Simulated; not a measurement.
## GaN (F-43m): ε0 against volume, fitted and tested on a withheld row

System: GaN (F-43m), 1 N and 1 Ga in the cell. From the study “Phonons of GaN (F-43m) against volume”.

Method: DFT PBE, scalar-relativistic, plane waves, PAW; PAW set soft_1. Settings shared by all rows: cutoff 420 eV. Only the zone centre was solved, so an instability at another wavevector cannot show here.

Each row is one cell with its response, relaxed at fixed volume as far as symmetry leaves anything free; energies are extrapolated to zero smearing, and E0 is that at rest; shape and atoms are relaxed in each cell where symmetry leaves them free.

Computed values, one withheld:

```tsv
volume (Å³/atom)	ε0
10.589	9.355
10.824	9.651
11.06	9.962
11.295	10.290
11.53	?
11.648	10.815
11.765	11.001
12.001	11.385
12.236	11.793
12.471	12.228
```

**Question.** Choose a law, fit it, and give the withheld ε0 (volume = 11.53 Å³/atom).

**Law.** No simple law fixes how ε0 follows the volume; over a few percent its logarithm is smooth, so a cubic in u = ln(V/11.648) is fitted. In symbols, ln ε0 = c0 + c1 u + c2 u² + c3 u³.

**Fit.** Least squares on 9 rows gives c0 = 2.38095, c1 = 1.66873, c2 = 1.73895 and c3 = 2.06786.

```tsv
volume (Å³/atom)	ln ε0	computed	fit	computed − fit
10.589	2.2359	9.355	9.3549	0.0001
10.824	2.2671	9.651	9.6510	0.0000
11.06	2.2988	9.962	9.9631	-0.0011
11.295	2.3312	10.290	10.2901	-0.0001
11.648	2.3809	10.815	10.8152	-0.0002
11.765	2.3980	11.001	10.9990	0.0020
12.001	2.4323	11.385	11.3859	-0.0009
12.236	2.4675	11.793	11.7941	-0.0011
12.471	2.5037	12.228	12.2269	0.0011
```

At u = 0 the slope d ln ε0 / d ln V is 1.67, so ε0 rises as the cell expands.

**Prediction.** At volume = 11.53 Å³/atom, the fit gives ln ε0 = 2.3641, so the law predicts 10.6349. The computed value is 10.636, 0.0011 above the prediction (under 0.1 % of it). The row lies between fitted rows, so this is an interpolation.

Wall times in the study that this comes from, which may hold more runs than are used here (PBE, GaN, 2 atoms, cutoff 420 eV), all on 4 threads of Arm Neoverse V1, shared host:

| run | k-mesh | runs | wall time |
| --- | --- | --- | --- |
| cell relaxation | 10×10×10 | 1 | 4.3 s |
| cell relaxation | 16×16×16 | 1 | 3.3 s |
| DFPT phonons and Raman tensors | 16×16×16 | 1 | 3.2 min |
| SCF | 16×16×16 | 9 | 1.3 to 1.4 s each |
| DFPT phonons | 16×16×16 | 9 | 46 to 47 s each |

[Logs are printed without paths, hosts, clocks, repeated set-up lines and the standing remarks that a program may print on its own settings, such as how far it seeks lower states.]

[Hosts, paths, dates, database ids (printed as entryN), source tags and the programs' standing remarks are cut or masked in the printed files.]
